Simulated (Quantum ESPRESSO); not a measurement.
# Angle-resolved view of monolayer BaBiClO2, part 10 of 12

Aim: the bands that angle-resolved photoemission would see on monolayer BaBiClO2, and the vacuum level.

Quantum ESPRESSO 7.5; DFT, PBEsol, plane waves, norm-conserving PseudoDojo pseudopotentials, scalar-relativistic (the session's first sound run).

So far. Step 2 (The crystal that the slab is cut from): The run ends at a pressure of -3.40 GPa, with forces up to 0.38 eV/Å. Step 10 (With spin–orbit coupling): The path shows an indirect gap of 1.13 eV (valence top at M, conduction bottom between M and Γ). The least direct gap is 1.50 eV.

## 12. Maps in the surface zone

The bands are solved at chosen points on the fixed potential, and their plane-wave coefficients give each state's share by layer.

The input, bands.in:

```
&control
  calculation = 'bands'
  prefix = 'pes'
  outdir = './tmp'
  pseudo_dir = './pp'
  verbosity = 'high'
  tefield = .true.
  dipfield = .true.
/
&system
  ibrav = 0
  nat = 5
  ntyp = 4
  ecutwfc = 84.0
  ecutrho = 336.0
  occupations = 'smearing'
  nbnd = 30
  smearing = 'fd'
  degauss = 0.00147
  edir = 3
  emaxpos = 0.98
  eopreg = 0.04
  eamp = 0.0
/
&electrons
  conv_thr = 5e-09
  mixing_beta = 0.3
  electron_maxstep = 120
  mixing_mode = 'local-TF'
  diago_full_acc = .true.
/
ATOMIC_SPECIES
Cl 35.4500 Cl.upf
Ba 137.3270 Ba.upf
O 15.9990 O.upf
Bi 208.9804 Bi.upf
CELL_PARAMETERS angstrom
 4.096523760 0.000000000 0.000000000
 0.000000000 4.096523760 0.000000000
 0.000000000 0.000000000 19.255402680
ATOMIC_POSITIONS crystal
Cl -0.000000010 -0.000000020 0.591042410
Ba 0.500000000 0.500000000 0.530421640
O 0.500000000 0.000000010 0.441551590
O 0.000000010 0.500000010 0.441551600
Bi 0.000000000 0.000000000 0.398331830
K_POINTS crystal
91
 0.37996510 0.37996510 0.00000000 1
 0.43163470 0.37996510 0.00000000 1
 0.48330430 0.37996510 0.00000000 1
 -0.46502620 0.37996510 0.00000000 1
 -0.41335660 0.37996510 0.00000000 1
 -0.36168700 0.37996510 0.00000000 1
 ! [... 83 more points ...]
 0.00000000 -0.05166960 0.00000000 1
 0.00000000 0.00000000 0.00000000 1
```

On the command line:

```
> OMP_NUM_THREADS=1 mpirun -n 8 pw.x -nk 8 -in bands.in > bands.out
```

Output:

```text
[banner, memory and clock lines left out]
Program PWSCF v.7.5 starts

          URL

     Presently no symmetry can be used with electric field

     Atomic positions and unit cell read from directory:
     ./tmp/pes.save/

     G-vector sticks info

     bravais-lattice index     =            0
     lattice parameter (alat)  =       7.7413  a.u.
     unit-cell volume          =    2180.6209 (a.u.)^3
     number of atoms/cell      =            5
     number of atomic types    =            4
     number of electrons       =        44.00
     number of Kohn-Sham states=           30
     kinetic-energy cutoff     =      84.0000  Ry
     charge density cutoff     =     336.0000  Ry
     Exchange-correlation= PBESOL
                           (   1   4  10   8   0   0   0)

     celldm(1)=   7.741308  celldm(2)=   0.000000  celldm(3)=   0.000000
     celldm(4)=   0.000000  celldm(5)=   0.000000  celldm(6)=   0.000000

     crystal axes: (cart. coord. in units of alat)
               a(1) = (   1.000000   0.000000   0.000000 )
               a(2) = (   0.000000   1.000000   0.000000 )
               a(3) = (   0.000000   0.000000   4.700425 )

     reciprocal axes: (cart. coord. in units 2 pi/alat)
               b(1) = (  1.000000  0.000000  0.000000 )
               b(2) = (  0.000000  1.000000  0.000000 )
               b(3) = (  0.000000  0.000000  0.212747 )

     PseudoPot. # 1 for Cl read from file:
     ./pp/Cl.upf
     Pseudo is Norm-conserving + core correction, Zval =  7.0
     Generated using ONCVPSP code by D. R. Hamann
     Using radial grid of 1028 points,  6 beta functions with:
                l(1) =   0
                l(2) =   0
                l(3) =   1
                l(4) =   1
                l(5) =   2
                l(6) =   2

     PseudoPot. # 2 for Ba read from file:
     ./pp/Ba.upf
     Pseudo is Norm-conserving + core correction, Zval = 10.0
     Generated using ONCVPSP code by D. R. Hamann
     Using radial grid of 1936 points,  6 beta functions with:
                l(1) =   0
                l(2) =   0
                l(3) =   1
                l(4) =   1
                l(5) =   2
                l(6) =   2

     PseudoPot. # 3 for O  read from file:
     ./pp/O.upf
     Pseudo is Norm-conserving + core correction, Zval =  6.0
     Generated using ONCVPSP code by D. R. Hamann
     Using radial grid of  936 points,  5 beta functions with:
                l(1) =   0
                l(2) =   0
                l(3) =   1
                l(4) =   1
                l(5) =   2

     PseudoPot. # 4 for Bi read from file:
     ./pp/Bi.upf
     Pseudo is Norm-conserving + core correction, Zval = 15.0
     Generated using ONCVPSP code by D. R. Hamann
     Using radial grid of 1472 points,  6 beta functions with:
                l(1) =   0
                l(2) =   0
                l(3) =   1
                l(4) =   1
                l(5) =   2
                l(6) =   2

     atomic species   valence    mass     pseudopotential
     Cl                7.00    35.45000     Cl( 1.00)
     Ba               10.00   137.32700     Ba( 1.00)
     O                 6.00    15.99900     O ( 1.00)
     Bi               15.00   208.98040     Bi( 1.00)

     No symmetry found

                                    s                        frac. trans.

      isym =  1     identity

 cryst.   s( 1) = (     1          0          0      )
                  (     0          1          0      )
                  (     0          0          1      )

 cart.    s( 1) = (  1.0000000  0.0000000  0.0000000 )
                  (  0.0000000  1.0000000  0.0000000 )
                  (  0.0000000  0.0000000  1.0000000 )

   Cartesian axes

     site n.     atom                  positions (alat units)
         1        Cl     tau(   1) = (  -0.0000000  -0.0000000   2.7781505  )
         2        Ba     tau(   2) = (   0.5000000   0.5000000   2.4932071  )
         3        O      tau(   3) = (   0.5000000   0.0000000   2.0754801  )
         4        O      tau(   4) = (   0.0000000   0.5000000   2.0754802  )
         5        Bi     tau(   5) = (   0.0000000   0.0000000   1.8723289  )

   Crystallographic axes

     site n.     atom                  positions (cryst. coord.)
         1        Cl     tau(   1) = ( -0.0000000 -0.0000000  0.5910424  )
         2        Ba     tau(   2) = (  0.5000000  0.5000000  0.5304216  )
         3        O      tau(   3) = (  0.5000000  0.0000000  0.4415516  )
         4        O      tau(   4) = (  0.0000000  0.5000000  0.4415516  )
         5        Bi     tau(   5) = (  0.0000000  0.0000000  0.3983318  )

     number of k points=    91  Fermi-Dirac smearing, width (Ry)=  0.0015
                       cart. coord. in units 2pi/alat
        k(    1) = (   0.3799651   0.3799651   0.0000000), wk =   0.0219780
        k(    2) = (   0.4316347   0.3799651   0.0000000), wk =   0.0219780
        k(    3) = (   0.4833043   0.3799651   0.0000000), wk =   0.0219780
        k(    4) = (  -0.4650262   0.3799651   0.0000000), wk =   0.0219780
        k(    5) = (  -0.4133566   0.3799651   0.0000000), wk =   0.0219780
        k(    6) = (  -0.3616870   0.3799651   0.0000000), wk =   0.0219780
        k(    7) = (  -0.3100174   0.3799651   0.0000000), wk =   0.0219780
        k(    8) = (  -0.2583479   0.3799651   0.0000000), wk =   0.0219780
        k(    9) = (  -0.2066783   0.3799651   0.0000000), wk =   0.0219780
        k(   10) = (  -0.1550087   0.3799651   0.0000000), wk =   0.0219780
        k(   11) = (  -0.1033391   0.3799651   0.0000000), wk =   0.0219780
        k(   12) = (  -0.0516696   0.3799651   0.0000000), wk =   0.0219780
        k(   13) = (   0.0000000   0.3799651   0.0000000), wk =   0.0219780
        k(   14) = (   0.4316347   0.4316347   0.0000000), wk =   0.0219780
        k(   15) = (   0.4833043   0.4316347   0.0000000), wk =   0.0219780
        k(   16) = (  -0.4650262   0.4316347   0.0000000), wk =   0.0219780
[...]
cryst. coord.
[...]
k(   84) = (  -0.0516696  -0.1550087   0.0000000), wk =   0.0219780
        k(   85) = (   0.0000000  -0.1550087   0.0000000), wk =   0.0219780
        k(   86) = (  -0.1033391  -0.1033391   0.0000000), wk =   0.0219780
        k(   87) = (  -0.0516696  -0.1033391   0.0000000), wk =   0.0219780
        k(   88) = (   0.0000000  -0.1033391   0.0000000), wk =   0.0219780
        k(   89) = (  -0.0516696  -0.0516696   0.0000000), wk =   0.0219780
        k(   90) = (   0.0000000  -0.0516696   0.0000000), wk =   0.0219780
        k(   91) = (   0.0000000   0.0000000   0.0000000), wk =   0.0219780

[...]
3.9359   5.4493   5.6243   5.8099   6.4118   6.6026

          k =-0.4650 0.3800 0.0000 ( 28322 PWs)   bands (ev):

   -26.0623 -23.2370 -23.2346 -23.1679 -23.0670 -23.0089 -17.5504 -17.4376
   -14.5620 -11.6992 -11.6174 -11.5005 -11.3547  -4.0788  -3.5791  -3.1732
    -2.9958  -2.9349  -2.8567  -2.3262  -2.2018  -1.3302   2.6881   2.9654
     3.9000   5.4217   5.6623   5.7981   6.3376   6.6599

          k =-0.4134 0.3800 0.0000 ( 28313 PWs)   bands (ev):

   -26.0660 -23.2375 -23.2332 -23.1685 -23.0728 -23.0082 -17.6214 -17.3804
   -14.5769 -11.6344 -11.5901 -11.5203 -11.2858  -4.2021  -3.4998  -3.2951
    -3.0315  -2.9508  -2.7140  -2.3185  -2.2092  -1.3487   2.6141   3.0740
     3.6957   5.3138   5.6860   5.7980   6.1884   6.7792

          k =-0.3617 0.3800 0.0000 ( 28316 PWs)   bands (ev):

   -26.0726 -23.2381 -23.2313 -23.1696 -23.0824 -23.0070 -17.6981 -17.3274
[...]
3.4338   5.1920   5.4635   5.8193   6.2338   6.7377

          k =-0.3100 0.3800 0.0000 ( 28308 PWs)   bands (ev):

[...]
3.4575   5.0699   5.2146   5.7377   6.2805   6.5787

          k =-0.2583 0.3800 0.0000 ( 28360 PWs)   bands (ev):

[...]
3.6750   4.9479   4.9994   5.6184   6.1731   6.3716

          k =-0.2067 0.3800 0.0000 ( 28342 PWs)   bands (ev):

[...]
3.9248   4.7994   4.8733   5.4838   5.9901   6.1855

          k =-0.1550 0.3800 0.0000 ( 28357 PWs)   bands (ev):

[...]
4.1550   4.6967   4.8070   5.3436   5.8496   6.0362

          k =-0.1033 0.3800 0.0000 ( 28368 PWs)   bands (ev):

[...]
4.2668   4.6555   4.8680   5.2162   5.7726   5.9245

          k =-0.0517 0.3800 0.0000 ( 28366 PWs)   bands (ev):

[...]
4.2715   4.6221   5.0505   5.1422   5.7122   5.8440

          k = 0.0000 0.3800 0.0000 ( 28364 PWs)   bands (ev):

[...]
4.2642   4.6088   5.0769   5.2052   5.6591   5.8150

          k = 0.4316 0.4316 0.0000 ( 28340 PWs)   bands (ev):

[...]
4.0064   5.4449   5.6971   5.8819   6.4150   6.7219

          k = 0.4833 0.4316 0.0000 ( 28324 PWs)   bands (ev):

[...]
4.1408   5.5142   5.6111   5.9483   6.5958   6.6833

          k =-0.4650 0.4316 0.0000 ( 28314 PWs)   bands (ev):

[...]
4.1098   5.4938   5.6366   5.9340   6.5526   6.6879

          k =-0.4134 0.4316 0.0000 ( 28324 PWs)   bands (ev):

[...]
k =-0.3617 0.4316 0.0000 ( 28310 PWs)   bands (ev):

[...]
k =-0.3100 0.4316 0.0000 ( 28319 PWs)   bands (ev):

[...]
k =-0.2583 0.4316 0.0000 ( 28363 PWs)   bands (ev):

[...]
k =-0.2067 0.4316 0.0000 ( 28347 PWs)   bands (ev):

[...]
k =-0.1550 0.4316 0.0000 ( 28379 PWs)   bands (ev):

[...]
k = 0.0000 0.4316 0.0000 ( 28352 PWs)   bands (ev):

[...]
k = 0.4833 0.4833 0.0000 ( 28274 PWs)   bands (ev):

[...]
k =-0.4134 0.4833 0.0000 ( 28328 PWs)   bands (ev):

[...]
k =-0.3617 0.4833 0.0000 ( 28321 PWs)   bands (ev):

[...]
k =-0.3100 0.4833 0.0000 ( 28336 PWs)   bands (ev):

[...]
k =-0.2583 0.4833 0.0000 ( 28326 PWs)   bands (ev):

[...]
k =-0.2067 0.4833 0.0000 ( 28348 PWs)   bands (ev):

[...]
k =-0.1550 0.4833 0.0000 ( 28375 PWs)   bands (ev):

[...]
k =-0.1033 0.4833 0.0000 ( 28387 PWs)   bands (ev):

[...]
k =-0.0517 0.4833 0.0000 ( 28404 PWs)   bands (ev):

[...]
k = 0.0000 0.4833 0.0000 ( 28380 PWs)   bands (ev):

[...]
k =-0.4650-0.4650 0.0000 ( 28288 PWs)   bands (ev):

[...]
k =-0.4134-0.4650 0.0000 ( 28330 PWs)   bands (ev):

[...]
k =-0.3617-0.4650 0.0000 ( 28339 PWs)   bands (ev):

[...]
k =-0.3100-0.4650 0.0000 ( 28338 PWs)   bands (ev):

[...]
k =-0.2583-0.4650 0.0000 ( 28341 PWs)   bands (ev):

[...]
k =-0.2067-0.4650 0.0000 ( 28355 PWs)   bands (ev):

[...]
k =-0.1550-0.4650 0.0000 ( 28367 PWs)   bands (ev):

[...]
k =-0.1033-0.4650 0.0000 ( 28386 PWs)   bands (ev):

[...]
k =-0.0517-0.4650 0.0000 ( 28393 PWs)   bands (ev):

[...]
k = 0.0000-0.4650 0.0000 ( 28388 PWs)   bands (ev):

[...]
k =-0.4134-0.4134 0.0000 ( 28322 PWs)   bands (ev):

[...]
k =-0.3617-0.4134 0.0000 ( 28313 PWs)   bands (ev):

[...]
k =-0.3100-0.4134 0.0000 ( 28317 PWs)   bands (ev):

[...]
k =-0.2583-0.4134 0.0000 ( 28349 PWs)   bands (ev):

[...]
k =-0.2067-0.4134 0.0000 ( 28355 PWs)   bands (ev):

[...]
k =-0.1550-0.4134 0.0000 ( 28365 PWs)   bands (ev):

[...]
k =-0.1033-0.4134 0.0000 ( 28385 PWs)   bands (ev):

[...]
k = 0.0000-0.4134 0.0000 ( 28350 PWs)   bands (ev):

[...]
k = 0.0000-0.3617 0.0000 ( 28366 PWs)   bands (ev):

[...]
k = 0.0000-0.3100 0.0000 ( 28368 PWs)   bands (ev):

[...]
k = 0.0000-0.2583 0.0000 ( 28375 PWs)   bands (ev):

[...]
k =-0.1033-0.2067 0.0000 ( 28378 PWs)   bands (ev):

[...]
k =-0.0517-0.2067 0.0000 ( 28387 PWs)   bands (ev):

[...]
k = 0.0000-0.2067 0.0000 ( 28377 PWs)   bands (ev):

[...]
k =-0.1550-0.1550 0.0000 ( 28338 PWs)   bands (ev):

[...]
k =-0.1033-0.1550 0.0000 ( 28365 PWs)   bands (ev):

[...]
k =-0.0517-0.1550 0.0000 ( 28346 PWs)   bands (ev):

[...]
3.7119   4.1427   4.5224   4.9777   4.9903   5.3022

          k = 0.0000-0.1550 0.0000 ( 28345 PWs)   bands (ev):

[...]
3.6790   4.1818   4.5141   4.9669   5.0076   5.2874

          k =-0.1033-0.1033 0.0000 ( 28326 PWs)   bands (ev):

[...]
3.8248   4.0065   4.4594   4.9480   4.9650   5.3187

          k =-0.0517-0.1033 0.0000 ( 28340 PWs)   bands (ev):

[...]
3.7253   4.1365   4.4084   4.9130   4.9856   5.3146

          k = 0.0000-0.1033 0.0000 ( 28345 PWs)   bands (ev):

[...]
3.6868   4.1874   4.3947   4.9068   5.0024   5.3107

          k =-0.0517-0.0517 0.0000 ( 28346 PWs)   bands (ev):

[...]
-14.6638 -11.3189 -11.3000 -11.1370  -8.8700  -5.3240  -5.2591  -3.4632
    -2.7027  -2.6939  -2.6251  -1.9640  -1.7945  -1.6993   0.0426   2.9521
     3.6584   4.2252   4.3649   4.9207   4.9929   5.3176

          k = 0.0000-0.0517 0.0000 ( 28351 PWs)   bands (ev):

   -26.1800 -23.3009 -23.2246 -23.1678 -23.1677 -22.9876 -18.5835 -16.4729
   -14.6596 -11.3125 -11.3113 -11.1326  -8.8288  -5.3041  -5.3004  -3.4909
    -2.6901  -2.6842  -2.6280  -1.9078  -1.8164  -1.7239   0.0065   2.9392
     3.6266   4.2368   4.3789   4.9459   5.0029   5.3150

          k = 0.0000 0.0000 0.0000 ( 28331 PWs)   bands (ev):

   -26.1817 -23.3028 -23.2248 -23.1678 -23.1678 -22.9873 -18.5948 -16.4578
   -14.6551 -11.3145 -11.3145 -11.1284  -8.7881  -5.3115  -5.3114  -3.5207
    -2.6739  -2.6739  -2.6341  -1.8306  -1.8037  -1.8036  -0.0298   2.9257
     3.5972   4.2260   4.4066   5.0037   5.0038   5.3111

     XML data file, pseudopotentials, collected wavefunctions

                                        0.00s GPU  (     916 calls)
[key lines of the parts left out:]
Dipole field         -0.0025 Ry au,
```

The job ended after 3.5 min (8 MPI ranks of Arm Neoverse V1, shared host).

A(k, E = -0.30 eV), top over kx and ky. Zero: valence-band maximum; centre [0, 0, 0]; axes [1, 0, 0], [0, 1, 0].

Values in eV⁻¹, 12 rows by 16 columns, each cell a mean:
```
0.047 0.041 0.042 0.060 0.120 0.084 0.109 0.096 0.096 0.109 0.084 0.120 0.060 0.042 0.041 0.047
0.042 0.037 0.038 0.052 0.087 0.059 0.070 0.068 0.068 0.070 0.059 0.087 0.052 0.038 0.037 0.042
0.057 0.049 0.051 0.073 0.146 0.112 0.147 0.119 0.119 0.147 0.112 0.146 0.073 0.051 0.049 0.057
0.121 0.083 0.093 0.151 0.232 0.289 0.340 0.260 0.260 0.340 0.289 0.232 0.151 0.093 0.083 0.121
0.096 0.062 0.070 0.136 0.286 0.487 0.548 0.487 0.487 0.548 0.487 0.286 0.136 0.070 0.062 0.096
0.110 0.072 0.082 0.141 0.241 0.459 0.463 0.263 0.263 0.463 0.459 0.241 0.141 0.082 0.072 0.110
0.110 0.072 0.082 0.141 0.241 0.459 0.463 0.263 0.263 0.463 0.459 0.241 0.141 0.082 0.072 0.110
0.096 0.062 0.070 0.136 0.286 0.487 0.548 0.487 0.487 0.548 0.487 0.286 0.136 0.070 0.062 0.096
0.121 0.083 0.093 0.151 0.232 0.289 0.340 0.260 0.260 0.340 0.289 0.232 0.151 0.093 0.083 0.121
0.057 0.049 0.051 0.073 0.146 0.112 0.147 0.119 0.119 0.147 0.112 0.146 0.073 0.051 0.049 0.057
0.042 0.037 0.038 0.052 0.087 0.059 0.070 0.068 0.068 0.070 0.059 0.087 0.052 0.038 0.037 0.042
0.047 0.041 0.042 0.060 0.120 0.084 0.109 0.096 0.096 0.109 0.084 0.120 0.060 0.042 0.041 0.047
```
Columns: kx (Å⁻¹) from -0.951 to 0.951; rows upwards: ky (Å⁻¹) from -0.951 to 0.951.

A(k, E = -0.80 eV), top over kx and ky. Zero: valence-band maximum; centre [0, 0, 0]; axes [1, 0, 0], [0, 1, 0].

Ten even steps from '0' (0.109 eV⁻¹) to '9' (0.775 eV⁻¹):
```
1111123000343430003211111
1000015000344430005100001
1000026000344430006200001
1000025000344430005200001
1000114000343430004110001
2122122000243420002212212
3565420000163610000245653
0000000000056500000000000
0000000000039300000000000
0000000000149410000000000
3333321001399931001233333
4444446534974794356444444
3444333699943499963334443
4444446534974794356444444
3333321001399931001233333
0000000000149410000000000
0000000000039300000000000
0000000000056500000000000
3565420000163610000245653
2122122000243420002212212
1000114000343430004110001
1000025000344430005200001
1000026000344430006200001
1000015000344430005100001
1111123000343430003211111
```
Columns: kx (Å⁻¹) from -0.951 to 0.951; rows upwards: ky (Å⁻¹) from -0.951 to 0.951.

Levels are drawn here with a half width of 0.08 eV, so heights of A(k,E) don't compare between steps with other widths.

In the map at -0.30 eV the intensity peaks 0.29 Å⁻¹ from the map's centre (the map runs past the first zone), and 26 % of the points pass 30 % of that peak; the grid step of 0.08 Å⁻¹ is coarse against sharp contours.

(Part 10 of 12 ends here.)

[Logs are printed without paths, hosts, clocks, repeated set-up lines and the standing remarks that a program may print on its own settings, such as how far it seeks lower states.]

[Hosts, paths, dates, database ids (printed as entryN), source tags and the programs' standing remarks are cut or masked in the printed files.]

[Maps of the electrostatic potential energy from the unnamed code leave out the sawtooth potential of an applied field or a dipole correction, so their vacuum need not be flat; work functions include it.]
